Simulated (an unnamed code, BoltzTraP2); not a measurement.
# BN: deformation potentials from strained cells

Aim: how do the band edges of BN move and split under small strains? The cell was relaxed beforehand at this level; its volume lies 29.4 % over that of the starting entry.

Program: the unnamed code. Level of theory: DFT PBE, scalar-relativistic, plane waves, PAW. Results are calculated unless marked as measured.

The database entry behind the starting cell differs from later determinations by our own check (about 0.3 % short, minor phase), so it need not match the best structure at ambient conditions.

## (1) The structure

It takes space group P6_3/mmc (No. 194, hexagonal). Conventional cell: a = 2.512 Å, b = 2.512 Å, c = 8.369 Å, α = 90.00°, β = 90.00°, γ = 120.00°. Nearest to B lie 3 N at 1.45 Å. N has 3 B at 1.45 Å nearest. Farther neighbours and most contacts between anions are not listed.

## (2) Tighter thresholds

The runs that follow take small differences, which need a base closer to rest than an ordinary relaxation gives.

input.yaml

```yaml
crystal:
  lattice:
    - [2.512176745, 0.0, 0.0]
    - [-1.2560883725, 2.1756088799, 0.0]
    - [0.0, 0.0, 8.3694679424]
  atoms:
    - { symbol: B, position: [0.3333333333, 0.6666666667, 0.25] }
    - { symbol: B, position: [0.6666666667, 0.3333333333, 0.75] }
    - { symbol: "N", position: [0.3333333333, 0.6666666667, 0.75] }
    - { symbol: "N", position: [0.6666666667, 0.3333333333, 0.25] }
kpoints:
  mp_grid: { grid: [12, 12, 4] }
hamiltonian:
  xc: pbe
scf:
  occupations: { method: fixed }
output:
  forces: true
  stress: true
  eigenvalues: true
  write_density: true
  write_potential: true
  elf: true
  volumetric_format: npy
relax:
  adjacent_minimum: "off"
  f_tol: 0.001
  max_steps: 60
  cell: { stress_tol: 0.01 }
```

The run is started by

```
> dft run input.yaml --threads 2 --pin off --max-ram 5120MiB --backend cpu --events-out ev --progress --plain --runs-dir out
```

Numbers of over 12 decimals in the logs are rounded to 6 here.

Log:

```text
Engine: dft, aarch64-unknown-linux-gnu
Pseudopotentials: kind: paw
Pseudopotential: B, paw, valence charge 3, recommended cutoff 420 eV (normal), B.paw
Pseudopotential: N, paw, valence charge 5, recommended cutoff 420 eV (normal), N.paw
Functional definition: PBE
  parameter kappa = 0.804
  parameter beta = 0.066725
  exchange = pbe_x(kappa = kappa, mu = beta*pi^2/3)
[...]
cell:  # Å, volume = 46.4269 Å³
    - [2.512154, 0, 0]
    - [-1.256077, 2.175589, 6.018598860490599e-19]
    - [0, 2.315327478466012e-18, 8.494672]
  atoms:
    - { symbol: B, position: [0.333333, 0.666667, 0.250000] }
    - { symbol: B, position: [0.666667, 0.333333, 0.750000] }
    - { symbol: N, position: [0.333333, 0.666667, 0.750000] }
    - { symbol: N, position: [0.666667, 0.333333, 0.250000] }
[key lines of the parts left out:]
SCF converged after 5 iterations
Free energy (F): -1084.861164 eV
Fermi energy:    2.407851 eV
P = ⅓ Tr σ = 0.0016 GPa (0.016 kbar)
```

Wall time 17 s (2 threads of Arm Neoverse V1, shared host); peak memory 0.32 GiB.

Step by step:

```tsv
step	energy less that of the first step (eV)	largest force component (eV/Å)	pressure (GPa)	volume (Å³)
1	0.0000	0.0000	0.01	45.74
2	0.0001	0.0000	0.01	45.78
3	0.0004	0.0000	0.00	45.88
4*	-0.0001	0.0000	0.02	45.88
5	0.0003	0.0000	0.00	46.00
6*	-0.0002	0.0000	0.02	46.00
7	0.0002	0.0000	0.00	46.10
8*	-0.0002	0.0000	0.01	46.10
9	0.0001	0.0000	0.01	46.20
10	0.0002	0.0000	0.00	46.23
11*	-0.0001	0.0000	0.01	46.23
12	0.0002	0.0000	0.00	46.33
13	0.0002	0.0000	0.00	46.34
14*	-0.0001	0.0000	0.00	46.34
15	0.0001	0.0000	0.00	46.43
16*	-0.0001	0.0000	0.00	46.43
```

Relaxation steps marked * repeat the geometry before them on a plane-wave basis chosen anew for their cell, so energy and pressure can jump there.

The run keeps the 24 symmetry operations that it works with, so distortions that break them were not tested.

```tsv
conventional cell, symmetrised	before	after	change
a (Å)	2.512	2.512	-0.0 %
b (Å)	2.512	2.512	-0.0 %
c (Å)	8.369	8.495	+1.5 %
volume (Å³/atom)	11.44	11.61	+1.5 %
```

Final coordinates:

```xyz
4
Lattice="2.5122 0.0000 0.0000 -1.2561 2.1756 0.0000 0.0000 0.0000 8.4947" Properties=species:S:1:pos:R:3 pbc="T T T"
B     0.0000    1.4504    2.1237
B     1.2561    0.7252    6.3710
N     0.0000    1.4504    6.3710
N     1.2561    0.7252    2.1237
```

Numbers from this step:

```
free energy                         : -1084.8612 eV
pressure                            : 0.001555 GPa
energy per atom                     : -271.2153 eV
volume per atom                     : 11.61 Å³
VBM k                               : 0.3333, 0.3333, -0.5
CBM k                               : 0, 0, 0
gap on the ground-state mesh        : 4.363 eV
direct gap on the ground-state mesh : 4.660 eV
```

The cell grew by 1.5 % in volume.

## (3) Effective masses

Central differences along 13 directions give the curvature at each extremum. Two step lengths are used, which the caption names.

input.yaml

```yaml
crystal:
  lattice:
    - [2.5121537751, 0.0, 0.0]
    - [-1.2560768875, 2.1755889874, 0.0]
    - [0.0, 0.0, 8.4946721636]
  atoms:
    - { symbol: B, position: [0.3333333333, 0.6666666667, 0.25] }
    - { symbol: B, position: [0.6666666667, 0.3333333333, 0.75] }
    - { symbol: "N", position: [0.3333333333, 0.6666666667, 0.75] }
    - { symbol: "N", position: [0.6666666667, 0.3333333333, 0.25] }
kpoints:
  mp_grid: { grid: [12, 12, 4] }
hamiltonian:
  xc: pbe
scf:
  occupations: { method: gaussian, width: 0.01 }
  n_extra_bands: 10
output:
  eigenvalues: true
  eigenstates:
    kpoints:
      - [0.0, 0.0, 0.0]
      - [0.003198574, -0.001599287, 0.0]
      - [0.0, 0.002770046, 0.0]
      - [0.0, 0.0, 0.010815753]
      - [0.002261733, 0.000827852, 0.0]
      - [0.002261733, -0.003089585, 0.0]
      - [0.002261733, -0.001130867, 0.007647892]
      - [0.002261733, -0.001130867, -0.007647892]
      [... 204 more points cut here ...]
checkpoint:
  read: start.run
  write: ck
  compress: false
  write_wavefunctions: false
  write_every: 100000
```

Log:

```text
Warning: checkpoint.read: basis.xc_grid differs: saved 2, current 1 (points along each axis for each point of the dense box; where the key is left out runs that use forces, runs that use the stress, dielectric runs by a finite field, finite-displacement phonons, runs of phonons.displacement_patterns under a GGA or a meta-GGA, phonons by method: dfpt, dielectric runs by the response, runs on support functions, runs on [...]
[...]
--- Band table (eV; the first three rows and the last of 57) ---
  k-point 0: bands = [... 4 lower, 1.0596, 1.0596, 1.0604, 1.0604, 6.7709, 10.0036, 12.2641, 13.9406, ... 6 higher]
  k-point 1: bands = [... 4 lower, 1.0593, 1.0593, 1.0601, 1.0601, 7.0991, 9.2048, 12.9672, 13.9425, ... 6 higher]
  k-point 2: bands = [... 4 lower, 1.0594, 1.0594, 1.0594, 1.0594, 7.9947, 7.9947, 13.8992, 13.8992, ... 6 higher]
  k-point 56: bands = [... 4 lower, -4.7438, -4.7438, 2.4079, 2.4079, 7.0674, 7.0674, 14.5775, 14.5775, ... 6 higher]
[key lines of the parts left out:]
SCF converged after 2 iterations
Free energy (F): -1084.861185 eV
Fermi energy:    4.589405 eV
```

Wall time 3.8 s (2 threads); peak memory 0.31 GiB; 7.4 s of CPU time.

Numbers from this step:

| Quantity | Value |
| --- | --- |
| gap | 4.363 eV |
| least direct gap at the extrema | 4.660 eV |

Principal masses from central differences at 0.008 and 0.03 1/Å; none where several bands meet, where no mass tensor could be fitted or where the gap at the point is too small for a parabola. Band extrema:

```tsv
band	point	k1	k2	k3	valleys in the zone	degeneracy	E - E_VBM (eV)	direct gap there (eV)	m1 (m_e)	m2 (m_e)	m3 (m_e)	DOS mass of one valley (m_e)	conductivity mass (m_e)	non-parabolicity (1/eV)
conduction	Γ	0	0	0	1	1	4.363	5.711	0.387	0.897	0.898	0.678	0.624	-
conduction	M	0	0.5	0	3	1	4.601	5.397	0.255	2.54	3.5	1.31	0.652	-
conduction	H	0.3333	0.3333	-0.5	2	2	4.66	4.66	-	-	-	-	-	-
valence	H	0.3333	0.3333	-0.5	2	2	0	4.66	-	-	-	-	-	-
```

The refined gap is 4.363 eV, within a few meV of the value on the ground-state mesh.

## (4) Strained cell: uniform, +0.5 %

Uniform scaling of the cell gives the volume potentials and the stiffness against it.

The cell differs from the one that the last finished run ended in (a 2.512 → 2.525 Å, b 2.512 → 2.525 Å, c 8.495 → 8.537 Å).

input.yaml

```yaml
crystal:
  lattice:
    - [2.5247145439, 0.0, 0.0]
    - [-1.262357272, 2.1864669324, 0.0]
    - [0.0, 0.0, 8.5371455245]
  atoms:
    - { symbol: B, position: [0.3333333333, 0.6666666667, 0.25] }
    - { symbol: B, position: [0.6666666667, 0.3333333333, 0.75] }
    - { symbol: "N", position: [0.3333333333, 0.6666666667, 0.75] }
    - { symbol: "N", position: [0.6666666667, 0.3333333333, 0.25] }
kpoints:
  mp_grid: { grid: [9, 9, 2] }
hamiltonian:
  xc: pbe
scf:
  occupations: { method: gaussian, width: 0.01 }
  n_extra_bands: 8
output:
  forces: true
  stress: true
  eigenvalues: true
  eigenstates:
    kpoints:
      - [0.0, 0.0, 0.0]
      - [0.499146578, 0.499146578, 0.0]
      - [-0.001706844, -0.499146578, 0.0]
      - [0.499146578, 0.001706844, 0.0]
      - [0.333333333, 0.333333333, 0.5]
      - [0.333333333, 0.333333333, 0.5]
  write_potential: true
  volumetric_format: npy
```

Log:

```text
[...]
Crystal: 4 atoms, lattice volume = 47.127 Å³
Basis set: ecut = 420 eV, 923 PW (Γ), exchange–correlation on 36×36×120 points (8 copies of the dense FFT grid, shifted against one another)
Bands: 16, of which v1, the nominal top of the filled ones, is band 8 counted from 1 (7 counted from 0)
Symmetry: 24 space group operations
[...]
k-points: 24 of 162
[...]
k-point 0: bands = [... 4 lower, 0.9291, 0.9291, 0.9308, 0.9308, 6.6576, 9.8516, 11.9874, 13.7032, ... 4 higher]
  k-point 1: bands = [... 4 lower, 0.9298, 0.9298, 0.9298, 0.9298, 7.8618, 7.8618, 13.6049, 13.6049, ... 4 higher]
  k-point 2: bands = [... 4 lower, -0.0223, -0.0174, 0.4997, 0.5018, 7.0713, 10.0428, 12.3455, 13.5407, ... 4 higher]
  k-point 23: bands = [... 4 lower, -4.8394, -4.8394, 2.2945, 2.2945, 6.9156, 6.9156, 14.4178, 14.4178, ... 4 higher]
[key lines of the parts left out:]
SCF converged after 6 iterations
Free energy (F): -1084.855400 eV
Fermi energy:    4.476059 eV
P = ⅓ Tr σ = -2.7009 GPa (-27.009 kbar)
```

Run time: 0.9 s. Hardware: 2 threads; peak memory 0.28 GiB; 1.6 s of CPU time.

A gap read on the k-mesh alone can miss the band edges.

From the run's Fermi level; bands 1 to 8 are filled. Levels at the listed points:

```tsv
k1	k2	k3	band 6 (eV)	band 7 (eV)	band 8 (eV)	band 9 (eV)	band 10 (eV)	band 11 (eV)
0	0	0	-3.547	-3.545	-3.545	2.182	5.376	7.511
0.4991	0.4991	0	-6.279	-3.166	-2.965	2.395	2.775	7.123
-0.0017	-0.4991	0	-6.279	-3.166	-2.965	2.395	2.775	7.123
0.4991	0.0017	0	-6.279	-3.166	-2.965	2.395	2.775	7.123
0.3333	0.3333	0.5	-9.315	-2.182	-2.182	2.44	2.44	9.942
0.3333	0.3333	0.5	-9.315	-2.182	-2.182	2.44	2.44	9.942
```

The pressure is -2.70 GPa.

## (5) Strained cell: uniform, -0.5 %

The opposite sign, so that central differences cancel the even orders.

The cell differs from the one that the last finished run ended in (a 2.525 → 2.500 Å, b 2.525 → 2.500 Å, c 8.537 → 8.452 Å).

Edit input.yaml of step 4 so:

```diff
@@ -2,5 +2,5 @@
   lattice:
-    - [2.5247145439, 0.0, 0.0]
-    - [-1.262357272, 2.1864669324, 0.0]
-    - [0.0, 0.0, 8.5371455245]
+    - [2.4995930062, 0.0, 0.0]
+    - [-1.2497965031, 2.1647110425, 0.0]
+    - [0.0, 0.0, 8.4521988028]
   atoms:
```

Log:

```text
[...]
Crystal: 4 atoms, lattice volume = 45.734 Å³
Basis set: ecut = 420 eV, 887 PW (Γ), exchange–correlation on 36×36×120 points (8 copies of the dense FFT grid, shifted against one another)
Bands: 16, of which v1, the nominal top of the filled ones, is band 8 counted from 1 (7 counted from 0)
Symmetry: 24 space group operations
[...]
k-points: 24 of 162
[...]
k-point 0: bands = [... 4 lower, 1.1918, 1.1918, 1.1929, 1.1929, 6.8847, 10.1570, 12.5421, 14.1819, ... 4 higher]
  k-point 1: bands = [... 4 lower, 1.1924, 1.1924, 1.1924, 1.1924, 8.1282, 8.1282, 14.1883, 14.1883, ... 4 higher]
  k-point 2: bands = [... 4 lower, 0.2278, 0.2329, 0.7483, 0.7505, 7.3020, 10.3592, 12.8934, 14.0338, ... 4 higher]
  k-point 23: bands = [... 4 lower, -4.6456, -4.6456, 2.5233, 2.5233, 7.2214, 7.2214, 14.7388, 14.7388, ... 4 higher]
[key lines of the parts left out:]
SCF converged after 6 iterations
Free energy (F): -1084.854930 eV
Fermi energy:    4.704011 eV
P = ⅓ Tr σ = 2.8748 GPa (28.748 kbar)
```

Elapsed: 0.87 s, on 2 threads; peak memory 0.28 GiB.

From the run's Fermi level; bands 1 to 8 are filled. Levels at the listed points:

```tsv
k1	k2	k3	band 6 (eV)	band 7 (eV)	band 8 (eV)	band 9 (eV)	band 10 (eV)	band 11 (eV)
0	0	0	-3.512	-3.511	-3.511	2.181	5.453	7.838
0.4991	0.4991	0	-6.324	-3.2	-2.987	2.445	2.851	7.394
-0.0017	-0.4991	0	-6.324	-3.2	-2.987	2.445	2.851	7.394
0.4991	0.0017	0	-6.324	-3.2	-2.987	2.445	2.851	7.394
0.3333	0.3333	0.5	-9.35	-2.181	-2.181	2.517	2.517	10.03
0.3333	0.3333	0.5	-9.35	-2.181	-2.181	2.517	2.517	10.03
```

The pressure is 2.87 GPa.

The run ends at a pressure of 2.87 GPa.

## (6) Strained cell: along x, +0.5 %

A stretch along x gives the potentials and stresses for that axis.

The cell differs from the one that the last finished run ended in (a 2.500 → 2.525 Å, b 2.500 → 2.515 Å, c 8.452 → 8.495 Å).

Edit input.yaml of step 5 so:

```diff
@@ -2,5 +2,5 @@
   lattice:
-    - [2.4995930062, 0.0, 0.0]
-    - [-1.2497965031, 2.1647110425, 0.0]
-    - [0.0, 0.0, 8.4521988028]
+    - [2.5247145439, 0.0, 0.0]
+    - [-1.262357272, 2.1755889874, 0.0]
+    - [0.0, 0.0, 8.4946721636]
   atoms:
@@ -31 +31,5 @@
   volumetric_format: npy
+relax:
+  adjacent_minimum: "off"
+  f_tol: 0.002
+  max_steps: 30
```

Log:

```text
[...]
--- Relaxed structure (4 steps of the walk, 4 accepted, 0 SCFs on fresh bases) ---
  F+E_penalty+E_count = -1084.85886264 eV   max|allowed force component| = 2.058e-4 eV/Å
  atoms:
    - { symbol: B, position: [0.333325, 0.666650, 0.250000] }
    - { symbol: B, position: [0.666675, 0.333350, 0.750000] }
    - { symbol: N, position: [0.333016, 0.666032, 0.750000] }
    - { symbol: N, position: [0.666984, 0.333968, 0.250000] }
[key lines of the parts left out:]
SCF converged after 3 iterations
Free energy (F): -1084.858863 eV
Fermi energy:    4.555220 eV
P = ⅓ Tr σ = -1.3620 GPa (-13.620 kbar)
```

The job ended after 4.3 s (2 threads; peak memory 0.32 GiB; 8.2 s of CPU time).

Hardly anything moved in the relaxation; the energy changed by under 0.2 meV an atom.

From the run's Fermi level; bands 1 to 8 are filled. Levels at the listed points:

```tsv
k1	k2	k3	band 6 (eV)	band 7 (eV)	band 8 (eV)	band 9 (eV)	band 10 (eV)	band 11 (eV)
0	0	0	-3.566	-3.514	-3.512	2.184	5.415	7.617
0.4991	0.4991	0	-6.265	-3.191	-2.983	2.392	2.786	7.224
-0.0017	-0.4991	0	-6.349	-3.154	-2.947	2.425	2.812	7.112
0.4991	0.0017	0	-6.265	-3.191	-2.983	2.392	2.786	7.224
0.3333	0.3333	0.5	-9.326	-2.184	-2.184	2.457	2.457	9.961
0.3333	0.3333	0.5	-9.326	-2.184	-2.184	2.457	2.457	9.961
```

## (7) Strained cell: along x, -0.5 %

The same strain reversed: the difference of the two runs gives the linear term.

The cell differs from the one that the last finished run ended in (a 2.525 → 2.500 Å, b 2.515 → 2.509 Å, γ 120.1 → 119.9°).

Edit input.yaml of step 6 so:

```diff
@@ -2,4 +2,4 @@
   lattice:
-    - [2.5247145439, 0.0, 0.0]
-    - [-1.262357272, 2.1755889874, 0.0]
+    - [2.4995930062, 0.0, 0.0]
+    - [-1.2497965031, 2.1755889874, 0.0]
     - [0.0, 0.0, 8.4946721636]
```

Log:

```text
[...]
Crystal: 4 atoms, lattice volume = 46.195 Å³
Basis set: ecut = 420 eV, 891 PW (Γ), exchange–correlation on 36×36×120 points (8 copies of the dense FFT grid, shifted against one another)
Bands: 16, of which v1, the nominal top of the filled ones, is band 8 counted from 1 (7 counted from 0)
Symmetry: 8 space group operations
[...]
--- Relaxed structure (4 steps of the walk, 4 accepted, 0 SCFs on fresh bases) ---
  F+E_penalty+E_count = -1084.85884444 eV   max|allowed force component| = 3.697e-5 eV/Å
  atoms:
    - { symbol: B, position: [0.333332, 0.666664, 0.25] }
    - { symbol: B, position: [0.666668, 0.333336, 0.750000] }
    - { symbol: N, position: [0.333678, 0.667356, 0.750000] }
    - { symbol: N, position: [0.666322, 0.332644, 0.25] }
[key lines of the parts left out:]
SCF converged after 3 iterations
Free energy (F): -1084.858844 eV
Fermi energy:    4.623369 eV
P = ⅓ Tr σ = 1.4188 GPa (14.188 kbar)
```

Run time: 4 s. Hardware: 2 threads; peak memory 0.32 GiB.

Hardly anything moved in the relaxation; the energy changed by under 0.2 meV an atom.

From the run's Fermi level; bands 1 to 8 are filled. Levels at the listed points:

```tsv
k1	k2	k3	band 6 (eV)	band 7 (eV)	band 8 (eV)	band 9 (eV)	band 10 (eV)	band 11 (eV)
0	0	0	-3.547	-3.489	-3.488	2.179	5.412	7.727
0.4991	0.4991	0	-6.34	-3.174	-2.97	2.449	2.84	7.293
-0.0017	-0.4991	0	-6.253	-3.212	-3.006	2.415	2.812	7.403
0.4991	0.0017	0	-6.34	-3.174	-2.97	2.449	2.84	7.293
0.3333	0.3333	0.5	-9.339	-2.179	-2.179	2.501	2.501	10.02
0.3333	0.3333	0.5	-9.339	-2.179	-2.179	2.501	2.501	10.02
```

(Continued in part 2 of 2.)

[Launcher and loader lines and one remark on files are left out of these logs.]

[Logs are printed without paths, hosts, clocks, repeated set-up lines and the standing remarks that a program may print on its own settings, such as how far it seeks lower states.]

[Hosts, paths, dates, database ids (printed as entryN), source tags and the programs' standing remarks are cut or masked in the printed files.]
